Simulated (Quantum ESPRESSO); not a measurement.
## Nd L₃-edge XANES of NdO (Fm-3m)

Aim: the near-edge shape at the Nd L₃ edge of NdO (Fm-3m), and what the core hole does to it.

Program: Quantum ESPRESSO 7.5. Level of theory: X-ray absorption near-edge structure, plane-wave PAW LDA, one-electron final states by a Lanczos continued fraction, without spin-orbit coupling. Results are calculated unless marked as measured.

This is a report of a sequence of runs, with most program output left out.

### 1. The starting structure

It takes space group Fm-3m (No. 225, cubic). Conventional cell: a = 5.052 Å, b = 5.052 Å, c = 5.052 Å, α = 90.00°, β = 90.00°, γ = 90.00°. Nearest to Nd lie 6 O at 2.53 Å. Nearest to O lie 6 Nd at 2.53 Å. Farther neighbours and most contacts between anions are not listed.

### 2. Ground state of the crystal

The ground state comes first: it tells whether the system has a gap, which decides how the excited electron is treated.

File scf.in:

```
&control
   calculation='scf', prefix='x', pseudo_dir='../pp', outdir='tmp', tprnfor=.true.
/
&system
   ibrav=0, nat=2, ntyp=2, nbnd=13
   ecutwfc=47, ecutrho=360
   occupations='smearing', smearing='mv', degauss=0.015
/
&electrons
   conv_thr=2.0e-08, electron_maxstep=120
   mixing_beta=0.5
/
ATOMIC_SPECIES
Nd3 1.0 Nd.lda-spdn-kjpaw.UPF
O 1.0 O.lda-n-kjpaw.UPF
CELL_PARAMETERS angstrom
  0.00000000 2.52581700 2.52581700
  2.52581700 0.00000000 2.52581700
  2.52581700 2.52581700 0.00000000
ATOMIC_POSITIONS crystal
Nd3  0.00000000 0.00000000 0.00000000
O    0.50000000 0.50000000 0.50000000
K_POINTS automatic
9 9 9 0 0 0
```

File Nd.lda-spdn-kjpaw.ld1.in:

```
&input
   title='Nd', zed=60., rel=1, iswitch=3, dft='PZ',
   config='[Xe] 4f3.0 5d1.0 6s1.5 6p0.5'
/
&inputp
   file_pseudopw='Nd.lda-spdn-kjpaw.UPF', author='',
   lpaw=.true.,
   pseudotype=3,
   lloc=-1,
   rcloc=2.0,
   which_augfun='PSQ',
   rmatch_augfun_nc=.true.,
   nlcc=.true.,
   new_core_ps=.true.,
   rcore=1.1,
   tm=.true.,
   lgipaw_reconstruction=.true., use_paw_as_gipaw=.true.
/
6
5S  1  0  2.00  0.00  1.40  1.70  0.0
6S  2  0  1.50  0.00  1.40  1.70  0.0
5P  2  1  6.00  0.00  1.40  1.90  0.0
6P  3  1  0.50  0.00  1.40  1.90  0.0
5D  3  2  1.00  0.00  1.40  1.80  0.0
5D  3  2  0.00  2.00  1.40  1.80  0.0
```

File O.lda-n-kjpaw.ld1.in:

```
&input
   title='O', zed=8., rel=1, iswitch=3, dft='PZ',
   config='[He] 2s2 2p4'
/
&inputp
   file_pseudopw='O.lda-n-kjpaw.UPF', author='',
   lpaw=.true.,
   pseudotype=3,
   lloc=-1,
   rcloc=1.1,
   which_augfun='PSQ',
   rmatch_augfun_nc=.true.,
   nlcc=.true.,
   new_core_ps=.true.,
   rcore=0.7,
   tm=.true.,
   lgipaw_reconstruction=.true., use_paw_as_gipaw=.true.
/
4
2S  1  0  2.00  0.00  1.00  1.30  0.0
2S  1  0  0.00  1.00  1.00  1.30  0.0
2P  2  1  4.00  0.00  0.90  1.35  0.0
2P  2  1  0.00  0.05  0.90  1.35  0.0
```

The run is started by

```sh
OMP_NUM_THREADS=1 mpirun --oversubscribe --bind-to none -np 4 pw.x -nk 4 -in scf.in > scf.out
```

It took 4.5 s on 4 MPI ranks of Arm Neoverse V2, shared host; peak memory 0.08 GiB.

Absorbing atoms carry a label of their own (element plus a letter or digit), as the spectrum program needs them as separate species.

The mesh shows no gap, so the system is treated as a metal and the core electron is put at the Fermi level (neutral cell).

### 3. Spectrum without a core hole, Nd atom 1

This cheap baseline ignores the attraction of the hole: it shows the absorber's empty states as they are in the ground state.

The absorber has 6 O at 2.53 Å (octahedral, site symmetry m-3m).

File xspectra.in:

```
&input_xspectra
   calculation='xanes_dipole', edge='L3'
   prefix='x', outdir='tmp', xiabs=1, xe0=14.7226
   xonly_plot=.false., x_save_file='xanes.sav'
   xniter=3000, xcheck_conv=20, xerror=0.005
   xcoordcrys=.false., xepsilon(1)=1, xepsilon(2)=0, xepsilon(3)=0
/
&plot
   xnepoint=501, xemin=-10, xemax=70, terminator=.true., cut_occ_states=.true.
   xgamma=0.4
/
&pseudos
   filecore='../Nd.wfc'
/
&cut_occ
   cut_desmooth=0.1, cut_stepl=0.05, cut_stepu=0.05, cut_ierror=1e-5
/
8 8 8 0 0 0
```

The run is started by

```sh
OMP_NUM_THREADS=1 mpirun --oversubscribe --bind-to none -np 4 xspectra.x -nk 4 -in xspectra.in > xspectra.out
```

The job ended after 69 s (4 MPI ranks; peak memory 0.1 GiB).

The core hole lives too briefly for so narrow a line (tabulated full width 3.6 eV). The run keeps xgamma small, and the tables are broadened afterwards: Lorentzian half width 1.82 eV (not a setting of the program: the run's 0.4 eV curve was folded afterwards with a further Lorentzian).

The Nd L₃ spectrum, Nd atom 1, no core hole (energy from the energy zero of the input (xe0, at the border of filled and empty states); intensity scaled to a mean of 1 over the first 20 eV; folded afterwards to Lorentzian half width 1.82 eV; the points at xe0, where the cut of filled states can leave a spike, are interpolated):

| E (eV) | intensity |
| --- | --- |
| -2.0 | 0.31 |
| -1.4 | 0.39 |
| -0.8 | 0.49 |
| -0.2 | 0.62 |
| 0.4 | 0.78 |
| 1.0 | 0.95 |
| 1.6 | 1.13 |
| 2.2 | 1.31 |
| 2.8 | 1.49 |
| 3.4 | 1.64 |
| 4.0 | 1.74 |
| 4.6 | 1.76 |
| 5.2 | 1.72 |
| 5.8 | 1.64 |
| 6.4 | 1.51 |
| 7.0 | 1.34 |
| 7.6 | 1.16 |
| 8.2 | 1.01 |
| 8.8 | 0.90 |
| 9.4 | 0.83 |
| 10.0 | 0.79 |
| 10.6 | 0.76 |
| 11.2 | 0.76 |
| 11.8 | 0.76 |
| 12.4 | 0.75 |
| 13.0 | 0.72 |
| 13.6 | 0.69 |
| 14.2 | 0.67 |
| 14.8 | 0.67 |
| 15.4 | 0.69 |
| 16.0 | 0.72 |
| 16.6 | 0.73 |
| 17.2 | 0.72 |
| 17.8 | 0.70 |
| 18.4 | 0.69 |
| 19.0 | 0.68 |
| 19.6 | 0.69 |
| 20.2 | 0.71 |
| 20.8 | 0.72 |
| 21.4 | 0.72 |
| 22.0 | 0.70 |
| 22.6 | 0.68 |
| 23.2 | 0.66 |
| 23.8 | 0.64 |
| 24.4 | 0.64 |
| 25.0 | 0.65 |
| 25.6 | 0.67 |
| 26.2 | 0.69 |
| 26.8 | 0.70 |
| 27.4 | 0.71 |
| 28.0 | 0.74 |
| 28.6 | 0.78 |
| 29.2 | 0.83 |
| 29.8 | 0.89 |
| 30.4 | 0.93 |
| 31.0 | 0.96 |
| 31.6 | 0.97 |

Main maxima below 30 eV (height): 4.6 eV (1.76), 16.7 eV (0.73) and 21.0 eV (0.72). At an L edge the dipole rule selects empty d (and weakly s) states on the absorber, and the strong line at the onset measures the empty part of its d band.

### 4. Reference energy of the supercell

The photon energy needs a difference of total energies, so the cell and mesh of the coming hole run are first run without a hole.

File scf.in:

```
&control
   calculation='scf', prefix='x', pseudo_dir='../pp', outdir='tmp', tprnfor=.true.
/
&system
   ibrav=0, nat=12, ntyp=2, nbnd=63
   ecutwfc=47, ecutrho=360
   occupations='smearing', smearing='mv', degauss=0.015
/
&electrons
   conv_thr=1.2e-07, electron_maxstep=120
   mixing_beta=0.5
/
ATOMIC_SPECIES
Nd 1.0 Nd.lda-spdn-kjpaw.UPF
O 1.0 O.lda-n-kjpaw.UPF
CELL_PARAMETERS angstrom
  2.52581700 5.05163400 2.52581700
  5.05163400 -2.52581700 -2.52581700
  -2.52581700 5.05163400 -2.52581700
ATOMIC_POSITIONS crystal
Nd   0.00000000 0.00000000 0.00000000
Nd   0.50000000 0.33333333 0.16666667
Nd   0.00000000 0.66666667 0.33333333
Nd   0.00000000 0.33333333 0.66666667
Nd   0.50000000 0.66666667 0.83333333
Nd   0.50000000 0.00000000 0.50000000
O    0.75000000 0.00000000 0.75000000
O    0.25000000 0.33333333 0.91666667
O    0.75000000 0.66666667 0.08333333
O    0.75000000 0.33333333 0.41666667
O    0.25000000 0.66666667 0.58333333
O    0.25000000 0.00000000 0.25000000
K_POINTS automatic
5 5 5 0 0 0
```

The run is started by

```sh
OMP_NUM_THREADS=1 mpirun --oversubscribe --bind-to none -np 4 pw.x -nk 4 -in scf.in > scf.out
```

Run time: 2.6 min. Hardware: 4 MPI ranks; peak memory 0.34 GiB; 10 min of CPU time.

Reference energy: -1582425.925 eV with the cores included.

### 5. The atom with a core hole

The frozen core must hold the hole, so the absorber gets a data set of its own.

File Nd.lda-spdn-kjpaw-2pch.ld1.in:

```
&input
   title='Nd', zed=60., rel=1, iswitch=3, dft='PZ',
   config='1s2 2s2 2p5 3s2 3p6 3d10 4s2 4p6 4d10 5s2 5p6 4f3.0 5d2 6s1.5 6p0.5'
/
&inputp
   file_pseudopw='Nd.lda-spdn-kjpaw-2pch.UPF', author='',
   lpaw=.true.,
   pseudotype=3,
   lloc=-1,
   rcloc=2.0,
   which_augfun='PSQ',
   rmatch_augfun_nc=.true.,
   nlcc=.true.,
   new_core_ps=.true.,
   rcore=1.1,
   tm=.true.,
   zval=12,
   lgipaw_reconstruction=.true., use_paw_as_gipaw=.true.
/
6
5S  1  0  2.00  0.00  1.40  1.70  0.0
6S  2  0  1.50  0.00  1.40  1.70  0.0
5P  2  1  6.00  0.00  1.40  1.90  0.0
6P  3  1  0.50  0.00  1.40  1.90  0.0
5D  3  2  2.00  0.00  1.40  1.80  0.0
5D  3  2  0.00  2.00  1.40  1.80  0.0
```

The run is started by

```sh
ld1.x < Nd.lda-spdn-kjpaw-2pch.ld1.in > Nd.lda-spdn-kjpaw-2pch.ld1.out
```

Run time: 0.86 s. Hardware: 1 MPI rank; peak memory 0.13 GiB.

### 6. Supercell with XCH, Nd atom 1

The holes are 6.2 Å apart. The excited electron is kept in the cell, where it fills the lowest empty states and screens the hole.

Changes to scf.in since step 4:

```diff
@@ -4,3 +4,3 @@
 &system
-   ibrav=0, nat=12, ntyp=2, nbnd=63
+   ibrav=0, nat=12, ntyp=3, nbnd=64
    ecutwfc=47, ecutrho=360
@@ -13,2 +13,3 @@
 ATOMIC_SPECIES
+Nd0 1.0 Nd.lda-spdn-kjpaw-2pch.UPF
 Nd 1.0 Nd.lda-spdn-kjpaw.UPF
@@ -20,3 +21,3 @@
 ATOMIC_POSITIONS crystal
-Nd   0.00000000 0.00000000 0.00000000
+Nd0  0.00000000 0.00000000 0.00000000
 Nd   0.50000000 0.33333333 0.16666667
```

The run is started by

```sh
OMP_NUM_THREADS=1 mpirun --oversubscribe --bind-to none -np 4 pw.x -nk 4 -in scf.in > scf.out
```

Wall time 2.7 min (4 MPI ranks); peak memory 0.35 GiB.

Energy with the hole: -1576074.589 eV, cores included.

### 7. Spectrum with XCH, Nd atom 1

The Lanczos recursion gives the spectrum without computing empty bands; each polarisation needs a run of its own on the full k mesh. xe0 is set between filled and empty states, and states below it are cut, here at the Fermi level, which holds the excited electron. The file of filecore holds the core orbital, taken from the hole-free data set.

Changes to xspectra.in since step 3:

```diff
@@ -2,3 +2,3 @@
    calculation='xanes_dipole', edge='L3'
-   prefix='x', outdir='tmp', xiabs=1, xe0=14.7226
+   prefix='x', outdir='tmp', xiabs=1, xe0=14.8245
    xonly_plot=.false., x_save_file='xanes.sav'
@@ -17,2 +17,2 @@
 /
-8 8 8 0 0 0
+4 5 5 0 0 0
```

xspectra_1.in, as its differences from xspectra.in of step 7:

```diff
@@ -5,3 +5,3 @@
    xniter=3000, xcheck_conv=20, xerror=0.005
-   xcoordcrys=.false., xepsilon(1)=1, xepsilon(2)=0, xepsilon(3)=0
+   xcoordcrys=.false., xepsilon(1)=0, xepsilon(2)=1, xepsilon(3)=0
 /
```

The run is started by

```sh
OMP_NUM_THREADS=1 mpirun --oversubscribe --bind-to none -np 4 xspectra.x -nk 4 -in xspectra.in > xspectra.out
```

Elapsed: 13 min, on 4 MPI ranks; peak memory 0.2 GiB.

The Nd L₃ spectrum, Nd atom 1, excited-electron core hole (neutral cell) (energy from the energy zero of the input (xe0, at the border of filled and empty states); intensity scaled to a mean of 1 over the first 20 eV; folded afterwards to Lorentzian half width 1.82 eV; the points at xe0, where the cut of filled states can leave a spike, are interpolated):

| E (eV) | intensity |
| --- | --- |
| -2.0 | 0.43 |
| -1.5 | 0.52 |
| -1.0 | 0.65 |
| -0.5 | 0.81 |
| 0.0 | 1.01 |
| 0.5 | 1.22 |
| 1.0 | 1.44 |
| 1.5 | 1.66 |
| 2.0 | 1.86 |
| 2.5 | 2.00 |
| 3.0 | 2.04 |
| 3.5 | 1.97 |
| 4.0 | 1.83 |
| 4.5 | 1.67 |
| 5.0 | 1.51 |
| 5.5 | 1.36 |
| 6.0 | 1.21 |
| 6.5 | 1.08 |
| 7.0 | 0.96 |
| 7.5 | 0.87 |
| 8.0 | 0.80 |
| 8.5 | 0.75 |
| 9.0 | 0.72 |
| 9.5 | 0.70 |
| 10.0 | 0.69 |
| 10.5 | 0.68 |
| 11.0 | 0.69 |
| 11.5 | 0.70 |
| 12.0 | 0.70 |
| 12.5 | 0.69 |
| 13.0 | 0.67 |
| 13.5 | 0.65 |
| 14.0 | 0.64 |
| 14.5 | 0.64 |
| 15.0 | 0.65 |
| 15.5 | 0.67 |
| 16.0 | 0.69 |
| 16.5 | 0.69 |
| 17.0 | 0.69 |
| 17.5 | 0.68 |
| 18.0 | 0.67 |
| 18.5 | 0.67 |
| 19.0 | 0.67 |
| 19.5 | 0.67 |
| 20.0 | 0.67 |
| 20.5 | 0.68 |
| 21.0 | 0.68 |
| 21.5 | 0.68 |
| 22.0 | 0.68 |
| 22.5 | 0.67 |
| 23.0 | 0.67 |
| 23.5 | 0.66 |
| 24.0 | 0.66 |
| 24.5 | 0.66 |
| 25.0 | 0.66 |
| 25.5 | 0.66 |
| 26.0 | 0.68 |
| 26.5 | 0.70 |
| 27.0 | 0.73 |
| 27.5 | 0.78 |
| 28.0 | 0.82 |
| 28.5 | 0.87 |
| 29.0 | 0.91 |
| 29.5 | 0.93 |
| 30.0 | 0.95 |
| 30.5 | 0.95 |
| 31.0 | 0.94 |
| 31.5 | 0.93 |
| 32.0 | 0.92 |

Main maxima below 30 eV (height): 3.0 eV (2.05). 

### 8. Spectrum with XCH, other settings, Nd atom 1

Another set-up is tried: limit of Lanczos steps from 3000 to low.

Changes to xspectra.in since step 7:

```diff
@@ -4,3 +4,3 @@
    xonly_plot=.false., x_save_file='xanes.sav'
-   xniter=3000, xcheck_conv=20, xerror=0.005
+   xniter=60, xcheck_conv=20, xerror=0.005
    xcoordcrys=.false., xepsilon(1)=1, xepsilon(2)=0, xepsilon(3)=0
@@ -17,2 +17,2 @@
 /
-4 5 5 0 0 0
+3 4 4 0 0 0
```

Run time: 54 s. Hardware: 4 MPI ranks; peak memory 0.2 GiB.

The run stopped without converging, so none of its numbers is a property of the system.

The fault put into the input: too few Lanczos steps.

The first core-hole run, which has the sound setting, is the one that is kept.

### 9. The atom with a core hole

The transition-state run needs a data set with half a core electron removed.

File Nd.lda-spdn-kjpaw-2phch.ld1.in:

```
&input
   title='Nd', zed=60., rel=1, iswitch=3, dft='PZ',
   config='1s2 2s2 2p5.5 3s2 3p6 3d10 4s2 4p6 4d10 5s2 5p6 4f3.0 5d1.5 6s1.5 6p0.5'
/
&inputp
   file_pseudopw='Nd.lda-spdn-kjpaw-2phch.UPF', author='',
   lpaw=.true.,
   pseudotype=3,
   lloc=-1,
   rcloc=2.0,
   which_augfun='PSQ',
   rmatch_augfun_nc=.true.,
   nlcc=.true.,
   new_core_ps=.true.,
   rcore=1.1,
   tm=.true.,
   zval=11.5,
   lgipaw_reconstruction=.true., use_paw_as_gipaw=.true.
/
6
5S  1  0  2.00  0.00  1.40  1.70  0.0
6S  2  0  1.50  0.00  1.40  1.70  0.0
5P  2  1  6.00  0.00  1.40  1.90  0.0
6P  3  1  0.50  0.00  1.40  1.90  0.0
5D  3  2  1.50  0.00  1.40  1.80  0.0
5D  3  2  0.00  2.00  1.40  1.80  0.0
```

The run is started by

```sh
ld1.x < Nd.lda-spdn-kjpaw-2phch.ld1.in > Nd.lda-spdn-kjpaw-2phch.ld1.out
```

Run time: 0.86 s. Hardware: 1 MPI rank; peak memory 0.13 GiB.

### 10. Supercell with HCH, Nd atom 1

The holes are 6.2 Å apart. Half a hole is Slater's transition state, a compromise that weakens the attraction.

Changed against the first core-hole run: core hole from full to half.

Changes to scf.in since step 6:

```diff
@@ -4,5 +4,6 @@
 &system
-   ibrav=0, nat=12, ntyp=3, nbnd=64
+   ibrav=0, nat=12, ntyp=3, nbnd=63
    ecutwfc=47, ecutrho=360
    occupations='smearing', smearing='mv', degauss=0.015
+   tot_charge=0.5
 /
@@ -13,3 +14,3 @@
 ATOMIC_SPECIES
-Nd0 1.0 Nd.lda-spdn-kjpaw-2pch.UPF
+Nd0 1.0 Nd.lda-spdn-kjpaw-2phch.UPF
 Nd 1.0 Nd.lda-spdn-kjpaw.UPF
```

The run is started by

```sh
OMP_NUM_THREADS=1 mpirun --oversubscribe --bind-to none -np 4 pw.x -nk 4 -in scf.in > scf.out
```

It took 3.3 min on 4 MPI ranks; peak memory 0.35 GiB.

Energy with the hole: -1579278.920 eV, cores included.

### 11. Spectrum with HCH, Nd atom 1

Changed against the first core-hole run: core hole from full to half.

File xspectra.in:

```
&input_xspectra
   calculation='xanes_dipole', edge='L3'
   prefix='x', outdir='tmp', xiabs=1, xe0=14.6571
   xonly_plot=.false., x_save_file='xanes.sav'
   xniter=3000, xcheck_conv=20, xerror=0.005
   xcoordcrys=.false., xepsilon(1)=1, xepsilon(2)=0, xepsilon(3)=0
/
&plot
   xnepoint=501, xemin=-10, xemax=70, terminator=.true., cut_occ_states=.true.
   xgamma=0.4
/
&pseudos
   filecore='../Nd.wfc'
/
&cut_occ
   cut_desmooth=0.1, cut_stepl=0.05, cut_stepu=0.05, cut_ierror=1e-5
/
4 5 5 0 0 0
```

The run is started by

```sh
OMP_NUM_THREADS=1 mpirun --oversubscribe --bind-to none -np 4 xspectra.x -nk 4 -in xspectra.in > xspectra.out
```

Wall time 13 min (4 MPI ranks); peak memory 0.2 GiB.

The run was cut off at its time limit.

The time allowed ran out, so this step gives no result.

### 12. Supercell without a hole, the energy reference

The cell and mesh change for the next run, so it gets a reference energy of its own.

File scf.in:

```
&control
   calculation='scf', prefix='x', pseudo_dir='../pp', outdir='tmp', tprnfor=.true.
/
&system
   ibrav=0, nat=6, ntyp=2, nbnd=32
   ecutwfc=47, ecutrho=360
   occupations='smearing', smearing='mv', degauss=0.015
/
&electrons
   conv_thr=6.0e-08, electron_maxstep=120
   mixing_beta=0.5
/
ATOMIC_SPECIES
Nd 1.0 Nd.lda-spdn-kjpaw.UPF
O 1.0 O.lda-n-kjpaw.UPF
CELL_PARAMETERS angstrom
  0.00000000 -2.52581700 -2.52581700
  0.00000000 -2.52581700 2.52581700
  -7.57745100 0.00000000 2.52581700
ATOMIC_POSITIONS crystal
Nd   0.00000000 0.00000000 0.00000000
Nd   0.66666667 0.33333333 0.33333333
Nd   0.33333333 0.66666667 0.66666667
O    0.83333333 0.16666667 0.66666667
O    0.50000000 0.50000000 0.00000000
O    0.16666667 0.83333333 0.33333333
K_POINTS automatic
7 7 7 0 0 0
```

The run is started by

```sh
OMP_NUM_THREADS=1 mpirun --oversubscribe --bind-to none -np 4 pw.x -nk 4 -in scf.in > scf.out
```

Run time: 25 s. Hardware: 4 MPI ranks; peak memory 0.16 GiB.

### 13. Supercell with XCH, Nd atom 1

A smaller cell brings the holes closer; here they are 3.6 Å apart.

Changed against the first core-hole run: supercell atoms from 12 to 6.

Changes to scf.in since step 12:

```diff
@@ -4,3 +4,3 @@
 &system
-   ibrav=0, nat=6, ntyp=2, nbnd=32
+   ibrav=0, nat=6, ntyp=3, nbnd=32
    ecutwfc=47, ecutrho=360
@@ -13,2 +13,3 @@
 ATOMIC_SPECIES
+Nd0 1.0 Nd.lda-spdn-kjpaw-2pch.UPF
 Nd 1.0 Nd.lda-spdn-kjpaw.UPF
@@ -20,3 +21,3 @@
 ATOMIC_POSITIONS crystal
-Nd   0.00000000 0.00000000 0.00000000
+Nd0  0.00000000 0.00000000 0.00000000
 Nd   0.66666667 0.33333333 0.33333333
```

Wall time 27 s (4 MPI ranks); peak memory 0.17 GiB; 1.8 min of CPU time.

(Part 1 of 2 ends here.)

[Logs are printed without paths, hosts, clocks, repeated set-up lines and the standing remarks that a program may print on its own settings, such as how far it seeks lower states.]

[Hosts, paths, dates, database ids (printed as entryN), source tags and the programs' standing remarks are cut or masked in the printed files.]

[Lists of maxima count a maximum above −3 eV only where it reaches 4 % of the highest in the window and stands out from its surroundings by 2 % of it (1.5 % where it reaches 55 %); shoulders and weaker maxima are passed over, and of the rest the first, up to two pre-edge ones and the few strongest are named.]
